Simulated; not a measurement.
# Direct or indirect: CuI (Pc)

```
I Cu
1.0
     4.25374    0.00000    0.00000
     0.00000    8.51186    0.00000
    -4.24920    0.00000    6.01583
I Cu
4 4
Direct
  0.98762 0.87474 0.51928
  0.98762 0.12526 0.01928
  0.97567 0.37517 0.51707
  0.97567 0.62483 0.01707
  0.73917 0.87608 0.76958
  0.73917 0.12392 0.26958
  0.72465 0.37360 0.76698
  0.72465 0.62640 0.26698
```

Method: PBE, independent particles, without spin-orbit coupling, line width 0.1 eV (Gaussian). The band structure gives a fundamental gap of 1.18 eV. The spectrum of vertical transitions near the edge:

```tsv
E (eV)	Im ε, E ∥ xz	Im ε, E ∥ y
0.72	0.00	0.00
0.84	0.00	0.00
0.96	0.00	0.00
1.08	0.03	0.03
1.20	0.25	0.25
1.32	0.60	0.60
1.44	0.78	0.78
1.56	0.87	0.88
1.68	0.94	0.95
1.80	1.01	1.01
1.92	1.07	1.07
2.04	1.14	1.14
2.16	1.23	1.23
2.28	1.34	1.34
2.40	1.49	1.50
2.52	1.72	1.72
```

Is the gap direct or indirect, and about where do vertical transitions set in?

Direct: the band path has its least direct gap at the fundamental one, 1.18 eV, and the curves rise from there. Lines are broadened by 0.1 eV, which spreads the edge.

Wall times of the underlying runs (PBE, CuI, 8 atoms, k-mesh 7×3×4, cutoff 420 eV), all on 4 threads of AMD EPYC 9R14 (Zen 4), shared host:

| run | dense mesh | wall time |
| --- | --- | --- |
| SCF and bands | – | 25 s |
| SCF and optical response | 6×4×4 | 8.7 min |

[Logs are printed without paths, hosts, clocks, repeated set-up lines and the standing remarks that a program may print on its own settings, such as how far it seeks lower states.]
